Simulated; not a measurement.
# Tc of CePRuO (P4/nmm) from its phonons, part 2 of 2

Wanted: λ, ω_log and Tc of CePRuO (P4/nmm). The cell shown first is a relaxed one, from steps not shown here.

DFT PBEsol, scalar-relativistic, plane waves, PAW, the trivalent lanthanide norm-conserving with 4f in the core; PAW set nc+soft_1.

So far, coupling constant λ: step 2 (electron–phonon run: q 2×2×1, k 6×6×3, scattering 8×8×8) 0.323. Also log mean phonon energy ħω_log (meV): step 2 22.1.

In doubt: the program doubts the meshes or the phonons of the coupling sums, which bears on λ, Tc and transport values.

### 3. Resistivity: scattering mesh 12×12×8

The next rung changes the scattering mesh, which samples the Fermi surface.

File input.yaml:

```yaml
crystal:
  lattice:
    - [4.0357064113, 0.0, 0.0]
    - [0.0, 4.0357064113, 0.0]
    - [0.0, 0.0, 8.3383663311]
  atoms:
    - { symbol: Ce, position: [0.0, 0.5, 0.8520805324] }
    - { symbol: Ce, position: [0.5, 0.0, 0.1479194676] }
    - { symbol: P, position: [0.5, 0.0, 0.6365370833] }
    - { symbol: P, position: [0.0, 0.5, 0.3634629167] }
    - { symbol: Ru, position: [0.0, 0.0, 0.5] }
    - { symbol: Ru, position: [0.5, 0.5, 0.5] }
    - { symbol: O, position: [0.5, 0.5, 0.0] }
    - { symbol: O, position: [0.0, 0.0, 0.0] }
kpoints:
  mp_grid: { grid: [6, 6, 3] }
hamiltonian:
  xc: pbesol
  pseudopotentials:
    kind: paw
    paw:
      Ce: "pseudopotentials/pbe/nc/lanthanide_3plus/Ce.nc.paw"
      folder: soft_1
    xc_functional: pbe
scf:
  occupations: { method: methfessel_paxton, width: 0.2 }
output:
  eigenvalues: true
phonons:
  method: dfpt
  qmesh: [2, 2, 1]
  temperatures: { t_max: 1000, t_step: 50 }
  qpath:
    path:
      - [[0.0, 0.0, 0.0], [0.0, 0.5, 0.0], [0.5, 0.5, 0.0], [0.0, 0.0, 0.0], [0.0, 0.0, 0.5], [0.0, 0.5, 0.5], [0.5, 0.5, 0.5], [0.0, 0.0, 0.5]]
      - [[0.0, 0.5, 0.0], [0.0, 0.5, 0.5]]
      - [[0.5, 0.5, 0.0], [0.5, 0.5, 0.5]]
    npoints: 10
  electrical_resistivity:
    mesh: [12, 12, 8]
    temperatures: [20.0, 50.0, 80.0, 100.0, 150.0, 200.0, 273.0, 300.0, 400.0, 500.0, 600.0, 800.0]
  superconductivity: { mesh: [12, 12, 8] }
```

The run is started by

```console
dft run input.yaml --threads 8 --pin off --max-ram 20480MiB --backend cpu --events-out ev --progress --plain --runs-dir out
```

Numbers of over 12 decimals in the logs are rounded to 6 here.

What it wrote:

```text
[...]
Crystal: 8 atoms, lattice volume = 135.806 Å³
Basis set: ecut = 653.07327 eV, 5135 PW (Γ), exchange–correlation on 72×72×144 points (8 copies of the dense FFT grid, shifted against one another)
Bands: 46, of which v1, the nominal top of the filled ones, is band 38 counted from 1 (37 counted from 0)
Symmetry: 16 space group operations
k-points: 20 of 108
[...]
SCF iter   1: F=—  HF=-16189.290350 eV  |F-HF|=—  |Δ(HF+E_count)|=         —  Δρ=8.94e-2  dr2=1.25e1  ethr=3.10e-3  ⟨swp⟩=6.8  Hψ=3960  notcnv=0
[...]
SCF iter  14: F=-16186.585087 eV  HF=-16186.585087 eV  |F-HF|=7.28e-12  |Δ(HF+E_count)|=  7.28e-12  S|Δr|=    0.00e0  Δρ=2.62e-8  dr2=1.12e-12  ethr=1.00e-12  ⟨swp⟩=15.9  Hψ=5372  notcnv=0
SCF 1 converged in 14 iterations: F = -16186.585087 eV  dr2 = 1.12e-12
[...]
NSCF: frozen V_eff on 20 k-points
[...]
SCF iter   1: F=—  HF=-16189.290350 eV  |F-HF|=—  |Δ(HF+E_count)|=         —  Δρ=8.94e-2  dr2=1.25e1  ethr=3.10e-3  ⟨swp⟩=6.8  Hψ=3960  notcnv=0
[...]
SCF iter  14: F=-16186.585087 eV  HF=-16186.585087 eV  |F-HF|=7.28e-12  |Δ(HF+E_count)|=  7.28e-12  S|Δr|=    0.00e0  Δρ=2.59e-8  dr2=1.11e-12  ethr=1.00e-12  ⟨swp⟩=3.0  Hψ=2199  notcnv=0
SCF 2 converged in 14 iterations: F = -16186.585087 eV  dr2 = 1.11e-12
[...]
SCF converged after 14 iterations
[...]
Free energy (F): -16186.585087 eV
[...]
Internal energy: -16186.573327 eV  (E = F + TS)
E sigma→0 (E₀):  -16186.582147 eV
Entropy (-TS):   -0.011759 eV (-1.470 meV/atom)
Fermi energy:    13.302108 eV
[...]
--- Band table (eV; the first three rows and the last of 20) ---
  k-point 0: bands = [... 34 lower, 13.0083, 13.2047, 13.5718, 13.5718, 14.7423, 14.8958, 16.3305, 16.6311, ... 4 higher]
  k-point 1: bands = [... 34 lower, 13.0039, 13.3332, 13.5758, 13.5758, 14.6119, 14.7423, 15.8192, 16.5702, ... 4 higher]
  k-point 2: bands = [... 34 lower, 12.5999, 12.8591, 13.0812, 13.2467, 14.9080, 15.2388, 15.8576, 16.1746, ... 4 higher]
  k-point 19: bands = [... 34 lower, 11.4698, 11.4698, 12.3943, 12.3943, 12.5563, 12.5563, 14.9635, 14.9635, ... 4 higher]
[...]
ASR residual: 2.571e-5 → 0.000e0 eV/Å²; symmetrization residual: 1.383e-6 eV/Å²
[...]
--- Phonons (arbitrary-q DFPT): 3 irreducible q on the 2×2×1 mesh ---
[...]
interpolated dispersion: 93 rows × 24 modes
[...]
--- Electrical resistivity: potentials and phonons of a 2×2×1 supercell ---
[...]
at the Fermi level of each mesh (of a tensor a third of its trace):
[...]
12×12×8                     1.7912              2.8037    0.3347    0.3650          21.959
          6×6×4                     1.5589              2.5563    0.3060    0.3526          22.620
  resistivity on the deck's mesh, µΩ·cm:
[...]
20.00     4.5482e-1              no     4.1106e-2     4.1107e-2      1.2823e0       8.3424e-1         4.9685e-1
     50.00      1.1211e1              no      1.2815e0      1.2815e0      3.1071e1        1.4734e1          1.1321e1
     80.00      3.0985e1              no      3.7307e0      3.7307e0      8.5493e1        3.8508e1          3.0832e1
    100.00      4.7663e1              no      5.7248e0      5.7249e0      1.3154e2        5.7781e1          4.7181e1
    150.00      9.8340e1              no      1.1268e1      1.1268e1      2.7248e2        1.1313e2          9.6646e1
    200.00      1.5481e2              no      1.6877e1      1.6877e1      4.3066e2        1.7321e2          1.5174e2
    273.00      2.3894e2              no      2.4499e1      2.4499e1      6.6783e2        2.6413e2          2.3422e2
    300.00      2.6995e2              no      2.7115e1      2.7115e1      7.5561e2        2.9830e2          2.6476e2
    400.00      3.8343e2              no      3.5920e1      3.5920e1      1.0785e3        4.2628e2          3.7710e2
    500.00      4.9369e2              no      4.3583e1      4.3583e1      1.3939e3        5.5499e2          4.8683e2
    600.00      5.9971e2              no      5.0455e1      5.0455e1      1.6982e3        6.8238e2          5.9255e2
    800.00      7.9232e2              no      6.2667e1      6.2667e1      2.2516e3        9.2685e2          7.8536e2
[...]
vibrations of 4 cells: unjudged by the run; compare a larger repeat
[...]
--- Superconductivity: potentials and phonons of a 2×2×1 supercell ---
           mesh         λ    ħω_log (meV)  μ* declared at (meV)
        12×12×8    0.3347          21.959               30.558
          6×6×4    0.3060          22.620               30.769
[...]
0.08      0.624         0.633         0.521         0.517         0.715         0.756          0.746
      0.10      0.323         0.327         0.259         0.248         0.401         0.414          0.415
      0.12      0.142         0.143         0.111    none_found         0.205         0.203          0.208
      0.13      0.086         0.087    none_found    none_found         0.141         0.135          0.141
      0.14      0.049         0.049    none_found    none_found    none_found    none_found     none_found
      0.16      0.012         0.012    none_found    none_found    none_found    none_found     none_found
      0.20      0.000         0.000    none_found    none_found    none_found    none_found     none_found
  none_found: no transition down to 0.1 K
[...]
vibrations of 4 cells: unjudged by the run; compare a larger repeat
[...]
```

Elapsed: 9.2 min, on 8 threads of Arm Neoverse V1, shared host; peak memory 4.8 GiB.

This step gave:

```
resistivity at 300 K                 : 269.9 μΩ cm, mean of the axes
coupling constant λ                  : 0.3347
density of states at the Fermi level : 1.791 states/eV a spin and cell
log mean phonon energy ħω_log        : 21.96 meV
transport coupling constant λ_tr     : 0.3426, 0.3426, 0.4097 (xx, yy, zz)
Drude plasma energy                  : 3.39, 3.39, 0.7773 eV (xx, yy, zz)
resistivity times mean free path     : 20.98, 20.98, 99.72 × 10⁻¹⁶ Ω m² (xx, yy, zz)
second-moment phonon energy ħω₂      : 30.56 meV
```

An empty cell: under 1 mK by a formula, or no transition down to the floor of the Eliashberg search. Transition temperatures:

```tsv
μ*	McMillan Tc (K)	Allen–Dynes Tc (K)	isotropic Fermi-surface Tc (K)	isotropic full bandwidth Tc (K)	anisotropic Fermi-surface Tc (K)	anisotropic full bandwidth Tc (K)	anisotropic narrow window Tc (K)
0.08	0.624	0.633	0.521	0.517	0.715	0.756	0.746
0.1	0.323	0.327	0.259	0.248	0.401	0.414	0.415
0.12	0.142	0.143	0.111	-	0.205	0.203	0.208
0.13	0.0862	0.0872	-	-	0.141	0.135	0.141
0.14	0.0488	0.0493	-	-	-	-	-
0.16	0.0117	0.0118	-	-	-	-	-
0.2	-	-	-	-	-	-	-
```

The Eliashberg function α²F has structure finer than the step of the table below, so its rows give means over 2 meV, whole bins alone (the curve runs from 0.262 to 66.7 meV). Peaks (meV: height): α²F 12.8: 0.172, 26.4: 0.165, 39.5: 0.935, 47.4: 0.262; α²F tr 11.8: 0.330, 22.2: 0.112, 25.9: 0.318, 41.6: 0.708, 46.3: 0.186.

The Eliashberg function α²F by phonon energy; means over each step:

```tsv
phonon energy (meV)	α²F	α²F tr
2	6.5e-4	2.6e-4
4	0.00465	0.00231
6	0.0148	0.00997
8	0.0342	0.0285
10	0.0521	0.0508
12	0.145	0.249
14	0.0695	0.119
16	0.0487	0.0509
18	0.0282	0.0241
20	0.0317	0.0216
22	0.0585	0.0806
24	0.0445	0.0558
26	0.114	0.205
28	0.0532	0.0683
30	2.3e-4	4.3e-4
32	0	0
34	0	0
36	0	0
38	0.0800	0.0355
40	0.674	0.363
42	0.345	0.437
44	0.0517	0.0772
46	0.155	0.137
48	0.134	0.108
50	0.0244	0.0133
52	0.00871	0.00588
54	0.0174	0.0186
56	0.00986	0.00748
58	0.00607	0.00400
60	0.00752	0.00526
62	0.00817	0.0101
64	0.00770	0.0143
```

The Eliashberg function α²F has structure finer than the step of the table below, so its rows give means over 2.5 meV, whole bins alone (the curve runs from 0.262 to 66.7 meV). Peaks (meV: height): α²F 12.82: 0.172, 26.43: 0.165, 39.51: 0.935, 47.36: 0.262; Ce 11.78: 0.0739, 16.48: 0.045, 23.29: 0.0329, 39.51: 0.0112; P 39.51: 0.695, 47.36: 0.200; Ru 12.82: 0.110, 26.43: 0.119, 39.51: 0.164, 41.60: 0.112; O 40.03: 0.0773, 42.65: 0.0668, 46.31: 0.0503, 53.64: 0.0154.

Eliashberg function α²F against phonon energy; means over each step:

```tsv
phonon energy (meV)	α²F	Ce	P	Ru	O
2.5	0.00139	7.1e-4	1.4e-4	4.8e-4	7.0e-5
5.0	0.00898	0.00506	7.6e-4	0.00261	5.2e-4
7.5	0.0286	0.0167	0.00239	0.00799	0.00149
10.0	0.0537	0.0322	0.00423	0.0149	0.00234
12.5	0.145	0.0483	0.0174	0.0760	0.00324
15.0	0.0434	0.0319	0.00221	0.00858	6.6e-4
17.5	0.0343	0.0245	0.00223	0.00724	3.4e-4
20.0	0.0324	0.0217	0.00167	0.00890	1.5e-4
22.5	0.0570	0.0199	0.00195	0.0350	1.5e-4
25.0	0.0707	0.00788	0.0154	0.0474	1.1e-4
27.5	0.0832	0.00107	0.0191	0.0630	8.0e-5
30.0	0.00123	0	2.0e-4	0.00102	0
32.5	0	0	0	0	0
35.0	0	0	0	0	0
37.5	0.0328	4.8e-4	0.0243	0.00572	0.00239
40.0	0.618	0.00781	0.438	0.108	0.0636
42.5	0.252	0.00204	0.154	0.0462	0.0503
45.0	0.0788	0.00150	0.0469	0.0105	0.0199
47.5	0.166	0.00231	0.122	0.0115	0.0298
50.0	0.0255	0.00113	0.0133	3.2e-4	0.0108
52.5	0.00935	5.0e-4	0.00270	2.8e-5	0.00611
55.0	0.0164	7.7e-4	0.00343	0	0.0121
57.5	0.00557	2.1e-4	3.7e-4	0	0.00501
60.0	0.00761	2.2e-4	1.0e-4	0	0.00735
62.5	0.00766	2.0e-4	4.1e-5	0	0.00741
65.0	0.00935	2.0e-4	0	0	0.00914
```

Anisotropic full-bandwidth solution, weighted at the Fermi level. Gaps:

```tsv
mu*	T (K)	mean gap (meV)	5 % (meV)	95 % (meV)	mean Z
0.1	0.104	0.056	0.0215	0.0734	1.31
0.1	0.207	0.053	0.0199	0.0696	1.31
0.1	0.311	0.0423	0.0156	0.0557	1.31
0.1	0.373	0.0284	0.0105	0.0374	1.31
0.13	0.0336	0.0173	0.00338	0.0242	1.31
0.13	0.0673	0.0163	0.00305	0.0229	1.31
0.13	0.101	0.013	0.00237	0.0183	1.31
0.13	0.121	0.00873	0.00158	0.0123	1.31
```

Share of the Fermi-level states against lambda of a state:

```tsv
lambda of a state	share of the Fermi-level states
0.214	0.107
0.240	0.007
0.267	0.0041
0.294	0.135
0.321	0.204
0.348	0.358
0.375	0.102
0.402	0.0306
0.428	1.0e-4
0.455	0.0073
0.482	0.0031
0.509	0.0014
0.536	0.0076
0.563	0.01
0.590	0
0.616	0.0209
0.643	0
0.670	0
0.697	0
0.724	0
0.751	1.0e-4
0.778	0
0.804	0
0.831	9.0e-4
```

### 4. What came out

| Quantity | Value |
| --- | --- |
| meshes | q 2×2×1, k 6×6×3, scattering 12×12×8 |
| coupling constant λ | 0.335 |
| log mean phonon energy ħω_log | 22.0 meV |
| Allen–Dynes Tc at μ* = 0.1 | 0.327 K |
| Allen–Dynes Tc at μ* = 0.13 | 0.0872 K |
| anisotropic Eliashberg Tc at μ* = 0.1 | 0.414 K |
| anisotropic Eliashberg Tc at μ* = 0.13 | 0.135 K |

What this shows: In the last run (PBEsol, q 2×2×1, k 6×6×3, scattering 12×12×8), with λ = 0.33 and ħω_log = 22.0 meV, Tc at μ* = 0.13 is 0.086 K by McMillan's formula, 0.087 K by Allen and Dynes's and 0.14 K by the anisotropic Eliashberg equations. Raising μ* from 0.10 to 0.16 lowers the Allen–Dynes value from 0.33 to 0.012 K. The mean gap at a quarter of Tc gives 2Δ/k_B Tc = 2.97, against 3.53 in weak-coupling theory. The gap spreads from 0.0034 to 0.024 meV over nine tenths of the Fermi surface. By the run's own test λ is not converged in the fine mesh: it moves by 9 % between the two finest, and by up to 20 % in the other runs. The run's transport test calls it not converged in the mesh; ρ(300 K) moves by 17 % in the component that moves most. In 2 of the runs shown, the last among them, the interpolated phonons dip below zero somewhere, which the program warns of. These meshes are coarse. Over the runs, λ takes the values 0.323 and 0.335, in the order shown. The q mesh has one point along an axis, so branches along it are rough. In this family the pairing and the mass enhancement may come from spin or valence fluctuations and not from phonons. μ* is a typed number, phonons are harmonic, and spin fluctuations are left out; at μ* = 0.13 McMillan's formula turns 1 % in λ into about 12 % in Tc.

[Logs are printed without paths, hosts, clocks, repeated set-up lines and the standing remarks that a program may print on its own settings, such as how far it seeks lower states.]

[Hosts, paths, dates, database ids (printed as entryN), source tags and the programs' standing remarks are cut or masked in the printed files.]
